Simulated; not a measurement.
# Angle-resolved view of the (100) face of bcc Be (8-atom slab), part 2 of 3

Wanted: the bands by layer, the work function or ionisation potential, and valence spectra of the (100) face of bcc Be (8-atom slab).

DFT, PBEsol, plane-wave PAW, default files, scalar-relativistic.

So far, work function, upper face (eV): step 2 (relaxation) 3.35.

## (3) Layer-resolved bands, DOS and potential (continued)

A(k,E), total over k along the path and E. Zero: Fermi level.

Ten even steps from '_' (0.0 eV⁻¹) to '@' (8.8 eV⁻¹), each cell a mean:
```
__..______..__________........______..::::----::____::==____
__::______..__..__..__________..______________________==::__
::--::..::..::::..____________..::________________::--==%%::
@@++--==::__..__::::____________..--::..::..::----..____--@@
..::::....::__....__............__..::::::::..____________..
--::....__..::..__________________________________________--
..__..__::__..--________________________________________::__
__..__............____________________________________....__
______::__::..____....______....::____________________::____
....::__....::________......____..__________________::____..
::....__::..__..__________________::______________....__::--
__..__......____..________________::..____________::__....__
__..::......______..__________......::__________--____::____
--::..::..__..______..........______..--..__..--..__::__::--
..::::__..__________________________::..::--::____::..::::__
--::....______..__________________......________::....::::--
__..____________..______________..____::..__..--::..::::..__
____..____________....______....______::::----....--::..____
______....__..________......________..__::____::--::..______
__________..__..__________________..____::----::--..________
______..__..____..______________..____....::----..__________
________..__..____..__________..____..__..--..______________
```
Columns: k along the path (Å⁻¹) from 0 to 4.28; rows upwards: E (eV) from -7.7 to 2.13.

A(k,E), top over k along the path and E. Zero: Fermi level.

Ten even steps from '_' (0.01 eV⁻¹) to '@' (2.61 eV⁻¹), each cell a mean:
```
__..______..__________......::..____..::..----::..__::==____
__..______..__......__________::______________________==::__
::==--::--..::::::____________::--______________..--++++%%::
@@++--++--__..__--::..__________::==--::--::==++++::____--@@
..::::::..::....____::::::::::..__..::------::..__________..
--::....__::::..________________________________________..==
..__..__::....--________________________________________::..
__..__..........::____________________________________....__
____..::__::..____::::______..::::____________________::____
..::::......::________::::::____..__________________::..__..
--....__--......__________________::______________..::__----
__..__::..::__....________________::..____________--__::..__
__..--::....____....__________..::..--__________==..__::____
++--..::..__..______::::..::::..____::==....::==..__::__--++
..::::__..__....____________________::::==++--..__::..----..
--::....______..__________________::....________::..::--::--
__....____..____::______________::____::..__..::::::==::..__
____::____________....______..::______::::----..::==::..____
______....__..________::::::..______..__::__..--==::..______
______..__..__..__________________..____::++++--::..________
______..__..____..______________..____....::::::..__________
________..__..____..__________..____..__..::..______________
```
Columns: k along the path (Å⁻¹) from 0 to 4.28; rows upwards: E (eV) from -7.7 to 2.13.

A(k,E), middle over k along the path and E. Zero: Fermi level.

Values in eV⁻¹, 12 rows by 16 columns, each cell a mean:
```
0.31 0.17 0.11 0.13 0.19 0.19 0.14 0.16 0.10 0.17 0.40 0.60 0.39 0.14 0.96 0.18
1.40 0.39 0.55 0.52 0.41 0.07 0.01 0.02 0.10 0.08 0.05 0.05 0.12 0.27 0.49 1.78
0.73 0.66 0.19 0.26 0.24 0.14 0.13 0.16 0.17 0.12 0.15 0.15 0.10 0.03 0.04 0.42
0.24 0.19 0.41 0.22 0.21 0.01 0.01 0.01 0.17 0.01 0.01 0.01 0.01 0.01 0.04 0.38
0.14 0.34 0.25 0.35 0.11 0.14 0.08 0.12 0.22 0.08 0.01 0.01 0.01 0.01 0.24 0.08
0.56 0.29 0.24 0.35 0.05 0.03 0.10 0.06 0.05 0.16 0.01 0.01 0.01 0.09 0.18 0.61
0.18 0.22 0.42 0.07 0.18 0.06 0.02 0.02 0.16 0.35 0.04 0.01 0.04 0.19 0.47 0.15
0.21 0.55 0.25 0.14 0.03 0.16 0.19 0.19 0.08 0.22 0.23 0.16 0.18 0.31 0.36 0.21
0.82 0.32 0.15 0.07 0.13 0.02 0.02 0.02 0.06 0.27 0.32 0.08 0.31 0.58 0.35 0.90
0.15 0.23 0.17 0.14 0.09 0.18 0.11 0.15 0.15 0.05 0.61 0.83 0.63 0.33 0.75 0.07
0.02 0.24 0.22 0.12 0.08 0.03 0.10 0.05 0.02 0.18 0.34 0.31 0.45 0.83 0.08 0.01
0.01 0.15 0.20 0.18 0.17 0.10 0.00 0.04 0.20 0.10 0.21 0.88 0.74 0.08 0.01 0.01
```
Columns: k along the path (Å⁻¹) from 0 to 4.28; rows upwards: E (eV) from -7.7 to 2.13.

Peaks of A(k,E) at the labelled points: for each region the eleven nearest the zero at most, each over 6 % of that point's highest, and the highest may be left out; weight and spread sum the levels within three half widths or 0.3 eV, so near peaks share levels. Peaks of the spectral function, the first 40 of 48 rows:

| point | weight on | E (eV) | A (1/eV) | weight near the peak | rms spread of levels (eV) |
| --- | --- | --- | --- | --- | --- |
| M | total | -4.78 | 6.451 | 2 | 0 |
| M | total | -3.88 | 6.445 | 2 | 0 |
| M | total | -2.36 | 6.42 | 2 | 0 |
| M | total | -0.28 | 6.632 | 2 | 0 |
| M | total | 0.62 | 13.64 | 6 | 0.072 |
| M | top | -4.78 | 1.543 | 0.473 | 0 |
| M | top | -3.88 | 2.798 | 0.875 | 0 |
| M | top | -2.36 | 2.148 | 0.669 | 0 |
| M | top | -0.28 | 2.285 | 0.693 | 0 |
| M | top | 0.6 | 3.988 | 1.726 | 0.071 |
| M | middle | -4.78 | 2.778 | 0.871 | 0 |
| M | middle | -3.88 | 0.481 | 0.137 | 0 |
| M | middle | -2.36 | 2.031 | 0.635 | 0 |
| M | middle | -0.28 | 1.376 | 0.406 | 0 |
| M | middle | 0.64 | 4.635 | 2.005 | 0.07 |
| Γ | total | -6.12 | 3.17 | 1 | 0 |
| Γ | total | -4.06 | 3.188 | 1 | 0 |
| Γ | total | -2 | 3.174 | 1 | 0 |
| Γ | total | 0.1 | 3.206 | 1 | 0 |
| Γ | total | 2.12 | 3.216 | 1 | 0 |
| Γ | top | -6.12 | 1.272 | 0.402 | 0 |
| Γ | top | -4.06 | 1.213 | 0.38 | 0 |
| Γ | top | -2 | 1.252 | 0.395 | 0 |
| Γ | top | 0.1 | 1.37 | 0.428 | 0 |
| Γ | top | 2.12 | 1.056 | 0.329 | 0 |
| Γ | middle | -6.12 | 0.559 | 0.177 | 0 |
| Γ | middle | -4.06 | 0.588 | 0.184 | 0 |
| Γ | middle | -2 | 0.482 | 0.152 | 0 |
| Γ | middle | 0.1 | 0.394 | 0.123 | 0 |
| Γ | middle | 2.12 | 0.578 | 0.181 | 0 |
| X | total | -7.38 | 6.518 | 2 | 0 |
| X | total | -6.74 | 6.534 | 2 | 0 |
| X | total | -5.76 | 6.459 | 2 | 0 |
| X | total | -4.32 | 6.373 | 2 | 0 |
| X | total | 0.36 | 6.381 | 2 | 0 |
| X | total | 2.06 | 6.362 | 2 | 0 |
| X | top | -7.38 | 1.503 | 0.451 | 0 |
| X | top | -6.74 | 2.752 | 0.855 | 0 |
| X | top | -5.76 | 1.778 | 0.546 | 0 |
| X | top | -4.32 | 2.779 | 0.874 | 0 |

The DOS has structure finer than the step of the table below, so its rows give means over 0.5 eV, whole bins alone (the curve runs from -13.6 to 1.98 eV). Peaks (eV: height): total -7.33: 1.83, -6.62: 2.06, -5.33: 2.90, -4.53: 2.58, -3.73: 2.82, -1.73: 1.74, 0.57: 4.77; Be 2s -9.53: 1.50, -7.33: 1.66, -6.62: 1.71, -5.92: 1.79, -5.33: 2.00, -4.53: 1.33, 0.47: 2.48; Be 2p* -5.33: 0.901, -4.53: 1.25, -3.62: 1.65, -3.02: 1.43, -1.73: 1.32, -0.82: 0.733, 0.57: 2.30.

* holds the states left over by the projection beside any projected weight of its own. DOS against E, zero at the Fermi level; means over each step; values in states/eV/cell:

```csv
E (eV),total,Be 2s,Be 2p*
-12.5,0,0,0
-12.0,0.0621,0.0615,6.0e-4
-11.5,0.345,0.341,0.00398
-11.0,0.580,0.571,0.00893
-10.5,0.711,0.697,0.0142
-10.0,0.707,0.689,0.0177
-9.5,1.21,1.17,0.0384
-9.0,1.00,0.959,0.0440
-8.5,1.13,1.07,0.0620
-8.0,1.26,1.17,0.0851
-7.5,1.64,1.49,0.150
-7.0,1.32,1.17,0.158
-6.5,1.65,1.36,0.286
-6.0,1.83,1.46,0.379
-5.5,2.22,1.53,0.684
-5.0,1.79,1.05,0.736
-4.5,2.10,1.08,1.02
-4.0,2.50,1.10,1.40
-3.5,2.44,0.977,1.47
-3.0,1.78,0.536,1.24
-2.5,1.79,0.490,1.30
-2.0,1.29,0.326,0.960
-1.5,1.13,0.227,0.901
-1.0,0.655,0.110,0.545
-0.5,0.460,0.0589,0.401
0.0,1.39,0.535,0.859
0.5,4.10,2.14,1.96
1.0,3.16,1.19,1.96
1.5,1.13,0.293,0.837
```

This run's widths, added to any smearing of the DOS itself: Gaussian 0.1 eV, Lorentzian 0.2 eV plus 0.03 an eV of depth. Table of intensity by binding energy, zero at the Fermi level; values in % of the maximum within 13 eV:

```
binding energy (eV)  21.2 eV  40.8 eV  1486.7 eV  2984.3 eV  5950 eV
               -1.0     1.63     1.37       1.07       1.07     1.06
               -0.5     2.67     2.10       1.47       1.46     1.46
                0.0     14.9     10.1       4.87       4.78     4.74
                0.5     16.7     11.2       5.76       5.68     5.63
                1.0     25.4     17.6       9.87       9.75     9.68
                1.5     41.3     30.5       17.8       17.5     17.4
                2.0     49.3     37.8       25.0       24.8     24.7
                2.5     66.1     50.5       35.6       35.3     35.2
                3.0     72.3     59.0       42.4       42.1     41.9
                3.5     93.4     81.5       65.2       64.9     64.7
                4.0     97.3     87.4       74.0       73.7     73.6
                4.5     89.9     85.2       76.2       76.0     75.9
                5.0     82.9     82.5       77.6       77.4     77.3
                5.5     93.2     97.1       96.9       96.9     96.8
                6.0     84.9     91.5       95.9       96.0     96.0
                6.5     77.0     84.1       90.3       90.3     90.4
                7.0     68.8     76.2       83.9       84.0     84.1
                7.5     73.5     82.3       91.8       92.0     92.0
                8.0     62.5     70.3       79.4       79.5     79.6
                8.5     56.4     63.3       72.7       72.8     72.9
                9.0     51.2     57.8       66.6       66.8     66.8
                9.5     51.7     58.4       68.0       68.2     68.3
               10.0     38.4     43.4       51.1       51.2     51.3
               10.5     33.2     38.1       45.3       45.4     45.5
               11.0     23.6     30.3       36.4       36.5     36.5
               11.5        -     18.9       23.1       23.1     23.2
               12.0        -     8.32       10.1       10.1     10.1
               12.5        -     3.68       4.33       4.34     4.35
               13.0        -     2.32       2.68       2.69     2.69
               13.5        -     1.68       1.92       1.92     1.93
```

Maxima picked by a test of local sharpness, so broad peaks and shoulders can be missing; peaks within 0.45 eV of a curve's cut are left out. Valence peaks, by row, the first 40 of 48 rows:

```
photon energy (eV)  binding energy (eV)  height (% of the maximum within 13 eV)  main shell  its share (%)
              21.2                 9.45                                   52.34       Be 2s          97.11
              21.2                  7.4                                   74.64       Be 2s          92.74
              21.2                  6.6                                   78.25       Be 2s          87.91
              21.2                 5.35                                   96.55       Be 2s           76.2
              21.2                 3.75                                     100       Be 2s           53.9
              21.2                 1.75                                   53.67      Be 2p*          63.85
              21.2                 0.85                                   27.71      Be 2p*          70.28
              21.2                  0.2                                   23.36      Be 2p*          81.87
              40.8                 9.45                                   59.12       Be 2s           98.7
              40.8                  7.4                                    83.3       Be 2s           96.7
              40.8                  6.6                                   85.66       Be 2s          94.41
              40.8                  5.8                                    96.6       Be 2s          91.41
              40.8                 5.35                                     100       Be 2s          88.36
              40.8                  4.5                                   85.52       Be 2s          80.31
              40.8                  3.8                                   88.37       Be 2s          73.94
              40.8                  1.8                                   41.32       Be 2s          58.64
              40.8                 0.85                                   19.24      Be 2p*          51.26
              40.8                  0.2                                   14.94      Be 2p*           64.8
              1487                 9.45                                   68.79       Be 2s          99.97
              1487                  7.4                                   93.08       Be 2s          99.91
              1487                  6.6                                   92.36       Be 2s          99.84
              1487                 5.85                                     100       Be 2s          99.76
              1487                  5.4                                   98.78       Be 2s          99.65
              1487                  4.5                                   76.52       Be 2s          99.33
              1487                  4.1                                   74.57       Be 2s          99.16
              1487                 1.85                                   26.94       Be 2s          98.12
              1487                 0.85                                   11.41       Be 2s          97.37
              1487                 0.15                                   6.021       Be 2s          95.27
              2984                 9.45                                   68.94       Be 2s          99.98
              2984                  7.4                                   93.21       Be 2s          99.95
              2984                  6.6                                   92.42       Be 2s          99.92
              2984                 5.85                                     100       Be 2s          99.88
              2984                  5.4                                   98.69       Be 2s          99.82
              2984                  4.5                                   76.32       Be 2s          99.65
              2984                  4.1                                   74.33       Be 2s          99.56
              2984                 1.85                                    26.7       Be 2s          99.03
              2984                 0.85                                    11.3       Be 2s          98.63
              2984                 0.15                                   5.881       Be 2s          97.51
              5950                 9.45                                   69.02       Be 2s          99.99
              5950                  7.4                                   93.27       Be 2s          99.98
```

The planar mean, electrostatic potential oscillates, so the rows of the table below give means over windows of 1.31 Å about each position, cut where the curve ends. Its maxima inside the range that stand out by 2 % of the span (Å: eV): 7.1: -6.66, 8.4: -6.02, 9.6: -6.14, 10.9: -5.97, 12.2: -6.14, 13.4: -6.02, 14.7: -6.66. Its minima: 6.5: -9.72, 7.7: -9.89, 9.0: -10.1, 10.3: -10.0, 11.5: -10.0, 12.8: -10.1, 14.1: -9.89, 15.2: -9.72.

From the Fermi level. The planar mean, electrostatic potential by z; means over each step:

z (Å), planar mean, electrostatic potential (eV) and a bar from the least value:
```
     0.66        3.3 ##############################
     1.97        3.3 ##############################
     3.28        3.3 ##############################
     4.58        3.0 #############################
     5.90       -2.8 ##############
     7.21       -8.5 
     8.52       -8.2 #
     9.82       -8.2 #
    11.13       -8.2 #
    12.45       -8.2 #
    13.76       -8.1 #
    15.06       -7.8 ##
    16.38        1.0 ########################
    17.69        3.2 ##############################
    19.00        3.3 ##############################
    20.31        3.3 ##############################
    21.62        3.3 ##############################
```

The broadened DOS, unweighted empty DOS by E, zero at the Fermi level:

| E (eV) | broadened DOS, unweighted empty DOS (states/eV/cell) |
| --- | --- |
| -0.925 | 8.5e-6 |
| -0.825 | 6.7e-5 |
| -0.725 | 4.2e-4 |
| -0.625 | 0.00221 |
| -0.525 | 0.00947 |
| -0.425 | 0.0337 |
| -0.325 | 0.100 |
| -0.225 | 0.251 |
| -0.125 | 0.536 |
| -0.025 | 0.986 |
| 0.075 | 1.58 |
| 0.175 | 2.26 |
| 0.275 | 2.92 |
| 0.375 | 3.47 |
| 0.475 | 3.83 |
| 0.575 | 3.99 |
| 0.675 | 3.97 |
| 0.775 | 3.81 |
| 0.875 | 3.55 |
| 0.975 | 3.20 |
| 1.075 | 2.78 |
| 1.175 | 2.32 |
| 1.275 | 1.88 |
| 1.375 | 1.55 |

The spectra weight each projected shell by its atomic cross section (Dirac–Hartree–Slater) and angular factor, for linear light with the analyser at 54.7° from the polarisation. Broadening, on top of any smearing of the DOS itself: a Gaussian of 0.1 eV and a Lorentzian of 0.2 eV plus 0.03 times the binding energy (full widths), Fermi edge at 20 K. Each atom is damped by exp[−depth/(λ cos θ)], θ = 0° from the normal, λ from the universal curve. Curves are cut 10 eV under the photon energy, above any shell that the free atom's threshold puts out of reach, or at the lower edge of the window: 11.2 eV at 21.2 eV, 13.7 eV at 40.8 eV, 13.7 eV at 1486.7 eV, 13.7 eV at 2984.3 eV and 13.7 eV at 5950 eV. A star in tables and legends marks shells that hold the states left over by the projection (38.3 % of the filled ones), a stand-in for orbitals that the files don't project on. Dipole terms alone, which is rough above 3 keV; no background, satellites or final-state effects.

Share of each shell in the spectrum's area (%), by photon energy:

```csv
shell,21.2 eV,40.8 eV,1486.7 eV,2984.3 eV,5950 eV
Be 2s,71.1,85.4,99.5,99.8,99.9
Be 2p*,28.9,14.6,0.5,0.2,0.1
```

Measured cost: 7.8 s on 2 threads of Arm Neoverse V1, shared host (SCF, states at listed k-points, fields at the nuclei and DOS, PBEsol, Be, 8 atoms, k-mesh 14×14×1, cutoff 420 eV).

[end of part 2 of 3]

[Logs are printed without paths, hosts, clocks, repeated set-up lines and the standing remarks that a program may print on its own settings, such as how far it seeks lower states.]

[Hosts, paths, dates, database ids (printed as entryN), source tags and the programs' standing remarks are cut or masked in the printed files.]

[Maps of the electrostatic potential energy from the program leave out the sawtooth potential of an applied field or a dipole correction, so their vacuum need not be flat; work functions include it.]
